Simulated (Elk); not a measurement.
## PbS (Galena): optical spectra by all-electron TDDFT kernels and BSE

Aim: the absorption spectrum of PbS (Galena) from independent particles, RPA, two TDDFT kernels and the Bethe-Salpeter equation.

Method: PBE with a scissors shift, linear response and BSE, all-electron APW+lo, in Elk 11.2.3 (patched build).

The database entry behind the starting cell differs from later determinations by our own check (about 0.1 % short), so it need not match the best structure at ambient conditions.

## 1. Starting point

The structure is cubic, space group Fm-3m (No. 225). The conventional cell has a = 5.931 Å, b = 5.931 Å, c = 5.931 Å, α = 90.00°, β = 90.00°, γ = 90.00°. Nearest to Pb lie 6 S at 2.97 Å. S has 6 Pb at 2.97 Å nearest. Farther neighbours and most contacts between anions are not listed.

The cell and positions come from the Crystallography Open Database and are kept as given unless a step says otherwise. Spin-orbit coupling is left out unless a step names it.

## 2. Ground state

Contents of elk.in:

```
tasks
  0

xctype
  20

rgkmax
  8.5

gmaxvr
  18.0

lmaxapw
  10

lmaxo
  8

nxlo
  2

lorbcnd
  .true.

autolinengy
  .true.

tshift
  .false.

ngridk
  6 6 6

swidth
  0.0005

maxscl
  80

sppath
  './'

avec
  0.0000000000 5.6044552541 5.6044552541
  5.6044552541 -0.0000000000 5.6044552541
  5.6044552541 5.6044552541 0.0000000000

atoms
  2
  'Pb.in'
  1
  0.0000000000 0.0000000000 0.0000000000
  'S.in'
  1
  0.5000000000 0.5000000000 0.5000000000
```

Launch:

```console
$ OMP_NUM_THREADS=4 elk > log
```

Numbers of over 12 decimals in the logs are rounded to 6 here.

Output:

```text
┌─────────────────────────┐
│ Elk code version 11.2.3 │
└─────────────────────────┘

All units are atomic (Hartree, Bohr, etc.)

┌─────────────────────────────────────────────────┐
│ Ground-state run starting from atomic densities │
└─────────────────────────────────────────────────┘

Lattice vectors :
   0.000000000       5.604455254       5.604455254
   5.604455254      -0.000000000       5.604455254
   5.604455254       5.604455254       0.000000000

Reciprocal lattice vectors :
 -0.5605527230      0.5605527230      0.5605527230
  0.5605527230     -0.5605527230      0.5605527230
  0.5605527230      0.5605527230     -0.5605527230

Unit cell volume      :    352.0709677
Brillouin zone volume :   0.7045460608

Muffin-tin inner radius fraction :   0.1000000000E-01

Nuclei treated as point charges

Species : 1 (Pb)
 parameters loaded from : Pb.in
 name : lead
 nuclear charge    :   -82.00000000
 electronic charge :    82.00000000
 atomic mass :    377702.4943
 muffin-tin radius :    2.800000000
 number of radial points in muffin-tin :   1393
 inner part over the whole radius :   0.9993555083E-02
 number on inner part of muffin-tin    :   1001
 approximate nuclear radius :   0.1047603524E-03
 number of mesh points to nuclear radius :    525
 atomic positions (lattice), magnetic fields (Cartesian) :
  1 :   0.00000000  0.00000000  0.00000000    0.00000000  0.00000000  0.00000000

Species : 2 (S)
 parameters loaded from : S.in
 name : sulphur
 nuclear charge    :   -16.00000000
 electronic charge :    16.00000000
 atomic mass :    58450.91931
 muffin-tin radius :    2.200000000
 number of radial points in muffin-tin :    793
 inner part over the whole radius :   0.9890556315E-02
 number on inner part of muffin-tin    :    554
 approximate nuclear radius :   0.6195814986E-04
 number of mesh points to nuclear radius :    251
 atomic positions (lattice), magnetic fields (Cartesian) :
  1 :   0.50000000  0.50000000  0.50000000    0.00000000  0.00000000  0.00000000

Total number of atoms per unit cell :    2
Total muffin-tin volume :    136.5545607
 ratio of muffin-tin to unit cell volume :   0.3878608951

Spin treatment :
 spin-unpolarised

Number of Bravais lattice symmetries :   48
Number of crystal symmetries         :   48
Crystal has inversion symmetry
Real symmetric eigensolver will be used

k-point grid :      6     6     6
k-point offset :    0.000000000       0.000000000       0.000000000
k-point set is reduced with full crystal symmetry group
Total number of k-points :       16

Muffin-tin radius times maximum |G+k| :    8.500000000
 using average radius
Maximum |G+k| for APW functions       :    3.400000000
Maximum (1/2)|G+k|²                   :    5.780000000
Maximum |G| for potential and density :    18.00000000
Constant for pseudocharge density :   13
 order of it for each species :   20  20
[...]
sum of occupied eigenvalues :     -13180.381661425
 electron kinetic            :      24771.394902530
 core electron kinetic       :      24629.221902186
 Coulomb                     :     -45683.799028722
 Coulomb potential           :     -37401.455051665
 nuclear-nuclear             :     -1555.0929923857
 electron-nuclear            :     -50878.183337549
 Hartree                     :      6749.4773012125
 Madelung                    :     -26983.071502889
 xc potential                :     -550.32151228954
 exchange                    :     -410.36967175805
 correlation                 :     -5.673835
 electron entropic           :    -0.10361653642797E-11
 total energy                :     -21328.447632741

Difference between fixed linearisation and Fermi energies (dlefe) :  -0.1538593388

Density of states at Fermi energy :   0.1999319859E-06
 (states/Hartree/unit cell)

Estimated indirect band gap :   0.2771971875E-01
 from k-point 4 to k-point 4
Estimated direct band gap   :   0.2771971875E-01
 at k-point 4

Charges :
 core                        :    78.00000000
 valence                     :    20.00000000
 interstitial                :    3.238243628
 muffin-tins (core leakage)
  species : 1 (Pb)
   atom 1                    :    79.97320149     (  0.1221440225E-02)
  species : 2 (S)
   atom 1                    :    14.78855488     (  0.6813584572E-04)
 total in muffin-tins        :    94.76175637
 total calculated charge     :    97.99863076
 total charge                :    98.00000000
 error                       :   0.1369244470E-02

[... loops left out ...]

┌──────────────────┐
│ Loop number : 16 │
└──────────────────┘

Energies :
 Fermi                       :     0.207566
 sum of occupied eigenvalues :     -13169.184844694
 electron kinetic            :      24771.219143773
 core electron kinetic       :      24628.013090927
 Coulomb                     :     -45683.136252226
 Coulomb potential           :     -37396.353440263
 nuclear-nuclear             :     -1555.0929923857
 electron-nuclear            :     -50881.455979912
 Hartree                     :      6753.4127200725
 Madelung                    :     -26984.959532094
 xc potential                :     -544.05054820328
 exchange                    :     -410.30685970125
 correlation                 :     -5.677962
 electron entropic           :    -0.95025063206976E-09
 total energy                :     -21327.901930429

Difference between fixed linearisation and Fermi energies (dlefe) :  -0.1538203192

Density of states at Fermi energy :   0.2671911168E-03
 (states/Hartree/unit cell)

Estimated indirect band gap :   0.1322575581E-01
 from k-point 4 to k-point 4
Estimated direct band gap   :   0.1322575581E-01
 at k-point 4

Charges :
 core                        :    78.00000000
 valence                     :    20.00000000
 interstitial                :    3.333923805
 muffin-tins (core leakage)
  species : 1 (Pb)
   atom 1                    :    80.19193966     (  0.1172826736E-02)
  species : 2 (S)
   atom 1                    :    14.47413654     (  0.6966447066E-04)
 total in muffin-tins        :    94.66607620
 total calculated charge     :    97.99869731
 total charge                :    98.00000000
 error                       :   0.1302687433E-02

┌──────────────────────────────┐
│ Self-consistent loop stopped │
└──────────────────────────────┘

Warning : core states of species 1 leak from the muffin-tin :   0.1172826736E-02

Wrote STATE.OUT
```

Elapsed: 13 s, on 4 threads of Arm Neoverse V1, shared host; peak memory 0.18 GiB.

Gap 0.36 eV, least direct gap 0.36 eV on this mesh.

## 3. TB09 potential

The TB09 potential is fitted to give wider gaps than a GGA at the cost of a density functional; the difference of the two least direct gaps sets the scissors shift.

elk.in, as its differences from that of step 2:

```diff
@@ -4,3 +4,3 @@
 xctype
-  20
+  100 208 12
 
@@ -18,9 +18,3 @@
 
-nxlo
-  2
-
 lorbcnd
-  .true.
-
-autolinengy
   .true.
@@ -37,3 +31,12 @@
 maxscl
-  80
+  35
+
+mixtype
+  3
+
+epspot
+  1.e-5
+
+epsengy
+  1.0
```

Launch:

```console
$ OMP_NUM_THREADS=4 elk > log
```

Output:

```text
┌─────────────────────────┐
│ Elk code version 11.2.3 │
└─────────────────────────┘

All units are atomic (Hartree, Bohr, etc.)

┌─────────────────────────────────────────────────┐
│ Ground-state run starting from atomic densities │
└─────────────────────────────────────────────────┘

Lattice vectors :
   0.000000000       5.604455254       5.604455254
   5.604455254      -0.000000000       5.604455254
   5.604455254       5.604455254       0.000000000

Reciprocal lattice vectors :
 -0.5605527230      0.5605527230      0.5605527230
[...]
muffin-tins (core leakage)
  species : 1 (Pb)
   atom 1                    :    80.13160000     (  0.1110229581E-02)
  species : 2 (S)
   atom 1                    :    14.57087321     (  0.6371740225E-04)
 total in muffin-tins        :    94.70247321
 total calculated charge     :    97.99874896
 total charge                :    98.00000000
 error                       :   0.1251043329E-02

Tran-Blaha '09 constant c :    1.250420632

┌──────────────────────────────┐
│ Self-consistent loop stopped │
└──────────────────────────────┘

Warning : core states of species 1 leak from the muffin-tin :   0.1110229581E-02

Wrote STATE.OUT
[key lines of the parts left out:]
total energy                :     -20911.539536289
```

It took 63 s on 4 threads; peak memory 0.21 GiB.

Gap 1.01 eV, least direct gap 1.01 eV on this mesh. The potential's own target was not met, but the gap had settled. The shift taken is 0.652 eV.

## 4. Shifted mesh for spectra

Spectra converge faster on a mesh shifted off the symmetry points, so the states are solved again there.

elk.in, as its differences from that of step 3:

```diff
@@ -4,3 +4,3 @@
 xctype
-  100 208 12
+  20
 
@@ -18,3 +18,9 @@
 
+nxlo
+  2
+
 lorbcnd
+  .true.
+
+autolinengy
   .true.
@@ -25,3 +31,3 @@
 ngridk
-  6 6 6
+  4 4 4
 
@@ -31,12 +37,9 @@
 maxscl
-  35
+  80
 
-mixtype
-  3
+vkloff
+  0.05 0.15 0.25
 
-epspot
-  1.e-5
-
-epsengy
-  1.0
+nempty
+  10
```

Launch:

```console
$ OMP_NUM_THREADS=4 elk > log
```

Output:

```text
┌─────────────────────────┐
│ Elk code version 11.2.3 │
└─────────────────────────┘

All units are atomic (Hartree, Bohr, etc.)

┌─────────────────────────────────────────────────┐
│ Ground-state run starting from atomic densities │
└─────────────────────────────────────────────────┘

Lattice vectors :
   0.000000000       5.604455254       5.604455254
   5.604455254      -0.000000000       5.604455254
   5.604455254       5.604455254       0.000000000

Reciprocal lattice vectors :
 -0.5605527230      0.5605527230      0.5605527230
[...]
interstitial                :    3.334774108
 muffin-tins (core leakage)
  species : 1 (Pb)
   atom 1                    :    80.19122502     (  0.1172766898E-02)
  species : 2 (S)
   atom 1                    :    14.47400088     (  0.6966439380E-04)
 total in muffin-tins        :    94.66522589
 total calculated charge     :    97.99869640
 total charge                :    98.00000000
 error                       :   0.1303604588E-02

┌──────────────────────────────┐
│ Self-consistent loop stopped │
└──────────────────────────────┘

Warning : core states of species 1 leak from the muffin-tin :   0.1172766898E-02

Wrote STATE.OUT
[key lines of the parts left out:]
total energy                :     -21327.901773330
```

Elapsed: 28 s, on 4 threads; peak memory 0.19 GiB.

Gap 0.73 eV, least direct gap 0.73 eV on this mesh.

## 5. Independent particles

The simplest spectrum: a sum over transitions, no local fields.

elk.in, as its differences from that of step 4:

```diff
@@ -1,3 +1,4 @@
 tasks
-  0
+  120
+  121
 
@@ -33,8 +34,2 @@
 
-swidth
-  0.0005
-
-maxscl
-  80
-
 vkloff
@@ -44,2 +39,20 @@
   10
+
+swidth
+  0.00551
+
+scissor
+  0.02395
+
+gmaxrf
+  2.5
+
+wplot
+  200 100 0
+  0.0 0.3679
+
+optcomp
+  1 1
+  2 2
+  3 3
```

Launch:

```console
$ OMP_NUM_THREADS=4 elk > log
```

Output:

```text
┌─────────────────────────────────┐
│ Elk code version 11.2.3 started │
└─────────────────────────────────┘

Info(readinput): the functional depends on the density's gradient
 muffin-tin radial points multiplied by    2.00000
 (not where nrmtscf is given)

┌────────────────────┐
│ Current task : 120 │
└────────────────────┘

Info(genpmat): 1 of 64 k-points
Info(genpmat): 4 of 64 k-points
[... further progress lines ...]

Info(writepmat):
 momentum matrix elements written to file PMAT.OUT

┌────────────────────┐
│ Current task : 121 │
└────────────────────┘
Info(dielectric): 1 of 64 k-points
Info(dielectric): 2 of 64 k-points
[... further progress lines ...]

Info(dielectric):
 dielectric tensor written to EPSILON_ij.OUT
 optical conductivity written to SIGMA_ij.OUT
 for components
  i = 1, j = 1
  i = 2, j = 2
  i = 3, j = 3

┌──────────────────┐
│ Elk code stopped │
└──────────────────┘
```

The job ended after 2.7 s (4 threads; peak memory 0.14 GiB; 8.6 s of CPU time).

ε(0) = 16.89, tallest peak 30.8 at 3.00 eV.

## 6. RPA with local fields

Local fields come in through the Hartree kernel.

elk.in, as its differences from that of step 5:

```diff
@@ -1,4 +1,3 @@
 tasks
-  120
-  121
+  320
 
@@ -47,3 +46,3 @@
 gmaxrf
-  2.5
+  1.5
 
@@ -57,2 +56,5 @@
   3 3
+
+fxctype
+  1
```

Launch:

```console
$ OMP_NUM_THREADS=4 elk > log
```

Output:

```text
┌─────────────────────────────────┐
│ Elk code version 11.2.3 started │
└─────────────────────────────────┘

Info(readinput): the functional depends on the density's gradient
 muffin-tin radial points multiplied by    2.00000
 (not where nrmtscf is given)

┌────────────────────┐
│ Current task : 320 │
└────────────────────┘
Info(tddftlr): 1 of 64 k-points
Info(tddftlr): 2 of 64 k-points
[... further progress lines ...]

Info(tddftlr):
 Dielectric tensor written to EPSILON_TDDFT_ij.OUT
 Inverse written to EPSINV_TDDFT_ij.OUT
 Macroscopic part written to EPSM_TDDFT_ij.OUT
 for components
  i = 1, j = 1
  i = 2, j = 2
  i = 3, j = 3

 Faraday angle parameters Δδ and Δβ written to FARADAY.OUT
 MOKE Kerr angle written to KERR_TDDFT.OUT
 Magnetic linear dichroism (MLD) spectrum written to MLD.OUT

 Note that the q-vector is zero and therefore the head of the
 tensor is a 3 × 3 matrix and the wings are 3 × ngrf matrices

┌──────────────────┐
│ Elk code stopped │
└──────────────────┘
```

Elapsed: 4.8 s, on 4 threads; peak memory 0.14 GiB; 17 s of CPU time.

ε(0) = 16.05, tallest peak 30.1 at 3.00 eV.

## 7. Bootstrap kernel

The bootstrap kernel is long-ranged and tied to the screening, and can bind an exciton.

elk.in, as its differences from that of step 6:

```diff
@@ -58,3 +58,3 @@
 fxctype
-  1
+  210
```

Launch:

```console
$ OMP_NUM_THREADS=4 elk > log
```

Output:

```text
┌─────────────────────────────────┐
│ Elk code version 11.2.3 started │
└─────────────────────────────────┘

Info(readinput): the functional depends on the density's gradient
 muffin-tin radial points multiplied by    2.00000
 (not where nrmtscf is given)

┌────────────────────┐
│ Current task : 320 │
└────────────────────┘
Info(tddftlr): 1 of 64 k-points
Info(tddftlr): 2 of 64 k-points
[... further progress lines ...]

Info(tddftlr):
 Dielectric tensor written to EPSILON_TDDFT_ij.OUT
 Inverse written to EPSINV_TDDFT_ij.OUT
 Macroscopic part written to EPSM_TDDFT_ij.OUT
 for components
  i = 1, j = 1
  i = 2, j = 2
  i = 3, j = 3

 Faraday angle parameters Δδ and Δβ written to FARADAY.OUT
 MOKE Kerr angle written to KERR_TDDFT.OUT
 Magnetic linear dichroism (MLD) spectrum written to MLD.OUT

 Note that the q-vector is zero and therefore the head of the
 tensor is a 3 × 3 matrix and the wings are 3 × ngrf matrices

┌──────────────────┐
│ Elk code stopped │
└──────────────────┘
```

The job ended after 4.8 s (4 threads; peak memory 0.14 GiB).

ε(0) = 16.90, tallest peak 32.8 at 2.95 eV.

## 8. Adiabatic LDA kernel

A local kernel lacks the 1/q² term that binds excitons in a solid.

elk.in, as its differences from that of step 7:

```diff
@@ -58,3 +58,3 @@
 fxctype
-  210
+  3
```

Launch:

```console
$ OMP_NUM_THREADS=4 elk > log
```

Output:

```text
┌─────────────────────────────────┐
│ Elk code version 11.2.3 started │
└─────────────────────────────────┘

Info(readinput): the functional depends on the density's gradient
 muffin-tin radial points multiplied by    2.00000
 (not where nrmtscf is given)

┌────────────────────┐
│ Current task : 320 │
└────────────────────┘
Info(tddftlr): 1 of 64 k-points
Info(tddftlr): 2 of 64 k-points
[... further progress lines ...]

Info(tddftlr):
 Dielectric tensor written to EPSILON_TDDFT_ij.OUT
 Inverse written to EPSINV_TDDFT_ij.OUT
 Macroscopic part written to EPSM_TDDFT_ij.OUT
 for components
  i = 1, j = 1
  i = 2, j = 2
  i = 3, j = 3

 Faraday angle parameters Δδ and Δβ written to FARADAY.OUT
 MOKE Kerr angle written to KERR_TDDFT.OUT
 Magnetic linear dichroism (MLD) spectrum written to MLD.OUT

 Note that the q-vector is zero and therefore the head of the
 tensor is a 3 × 3 matrix and the wings are 3 × ngrf matrices

┌──────────────────┐
│ Elk code stopped │
└──────────────────┘
```

It took 7 s on 4 threads; peak memory 0.14 GiB; 19 s of CPU time.

ε(0) = 16.37, tallest peak 30.4 at 3.00 eV.

## 9. Inverse dielectric matrix

The static inverse dielectric matrix screens the electron-hole attraction in the next steps.

elk.in, as its differences from that of step 8:

```diff
@@ -1,3 +1,3 @@
 tasks
-  320
+  180
 
@@ -46,3 +46,3 @@
 gmaxrf
-  1.5
+  2.5
 
@@ -56,5 +56,2 @@
   3 3
-
-fxctype
-  3
```

Launch:

```console
$ OMP_NUM_THREADS=4 elk > log
```

Output:

```text
┌─────────────────────────────────┐
│ Elk code version 11.2.3 started │
└─────────────────────────────────┘

Info(readinput): the functional depends on the density's gradient
 muffin-tin radial points multiplied by    2.00000
 (not where nrmtscf is given)

┌────────────────────┐
│ Current task : 180 │
└────────────────────┘

Info(epsinv): 1 of 8 q-points
Info(epsinv): 2 of 8 q-points
[... further progress lines ...]

Info(writeepsinv):
 inverse RPA dielectric function, ϵ⁻¹(G,G',q,w), written to EPSINV.OUT

┌──────────────────┐
│ Elk code stopped │
└──────────────────┘
```

Run time: 69 s. Hardware: 4 threads; peak memory 0.15 GiB; 4.5 min of CPU time.

## 10. BSE

Light makes an electron and a hole together. The Bethe-Salpeter equation adds their screened attraction and their exchange, in a window of bands around the gap.

elk.in, as its differences from that of step 9:

```diff
@@ -1,3 +1,5 @@
 tasks
-  180
+  185
+  186
+  187
 
@@ -57,2 +59,8 @@
 
+nvbse
+  3
+
+ncbse
+  3
+
 sppath
```

Launch:

```console
$ OMP_NUM_THREADS=4 elk > log
```

Output:

```text
┌─────────────────────────────────┐
│ Elk code version 11.2.3 started │
└─────────────────────────────────┘

Info(readinput): the functional depends on the density's gradient
 muffin-tin radial points multiplied by    2.00000
 (not where nrmtscf is given)

┌────────────────────┐
│ Current task : 185 │
└────────────────────┘

Info(writehmlbse): setting up BSE Hamiltonian matrix
Info(hmlxbse): 1 of 64 k-points
Info(hmlxbse): 2 of 64 k-points
[... further progress lines ...]

Info(writehmlbse): BSE Hamiltonian matrix written to HMLBSE.OUT

┌────────────────────┐
│ Current task : 186 │
└────────────────────┘
Info(writeevbse): diagonalising the BSE Hamiltonian matrix

Info(writeevbse):
 BSE eigenvectors and eigenvalues written to EVBSE.OUT
 BSE eigenvalues written to EIGVAL_BSE.OUT

┌────────────────────┐
│ Current task : 187 │
└────────────────────┘

Info(dielectric_bse):
 dielectric tensor written to EPSILON_BSE_ij.OUT
 for components
  i = 1, j = 1
  i = 2, j = 2
  i = 3, j = 3

┌──────────────────┐
│ Elk code stopped │
└──────────────────┘
```

It took 50 s on 4 threads; peak memory 0.16 GiB; 3.5 min of CPU time.

ε(0) = 17.98, tallest peak 40.2 at 2.80 eV; lowest state 1.254 eV.

The ε₂, BSE has structure finer than the step of the table below, so its rows give means over 0.25 eV, whole bins alone (the curve runs from 0 to 9.96 eV). Peaks (eV: height): 1.301: 19.3, 2.803: 40.2, 3.604: 28.4.

Broadening 0.15 eV; scissors 0.65 eV from TB09; shifted mesh; transition window only; mean of xx, yy and zz. Limits: finite bands, cutoff and mesh; coarse k mesh; exciton not shown settled in the k mesh. The ε₂, BSE by photon energy; means over each step:

photon energy (eV), ε₂, BSE and a bar:
```
     0.25        0.3 
     0.50        0.8 
     0.75        1.7 #
     1.00        5.1 ####
     1.25       15.8 #############
     1.50        9.0 #######
     1.75        3.8 ###
     2.00        4.3 ###
     2.25        9.6 ########
     2.50       23.2 ###################
     2.75       37.3 ##############################
     3.00       28.0 ######################
     3.25       18.2 ##############
     3.50       24.6 ####################
     3.75       23.6 ###################
     4.00       14.7 ############
     4.25       13.8 ###########
     4.50       10.2 ########
     4.75        7.1 ######
     5.00        4.6 ###
     5.25        4.1 ###
     5.50        4.2 ###
     5.75        3.5 ###
     6.00        3.2 ##
     6.25        2.9 ##
     6.50        2.7 ##
     6.75        2.3 ##
     7.00        2.0 #
     7.25        1.8 #
     7.50        2.2 ##
     7.75        3.6 ###
     8.00        3.1 ##
     8.25        1.6 #
     8.50        0.9 #
     8.75        0.7 
     9.00        0.6 
     9.25        0.5 
     9.50        0.4 
     9.75        0.3
```

(Part 1 of 2 ends here.)

[Paths, hosts, dates, memory and timing lines, banners, echoed tables and standing remarks are left out of the program output.]

[Logs are printed without paths, hosts, clocks, repeated set-up lines and the standing remarks that a program may print on its own settings, such as how far it seeks lower states.]

[Runs of the session that timed out or met a known fault of the program may be left out.]

[Hosts, paths, dates, database ids (printed as entryN), source tags and the programs' standing remarks are cut or masked in the printed files.]
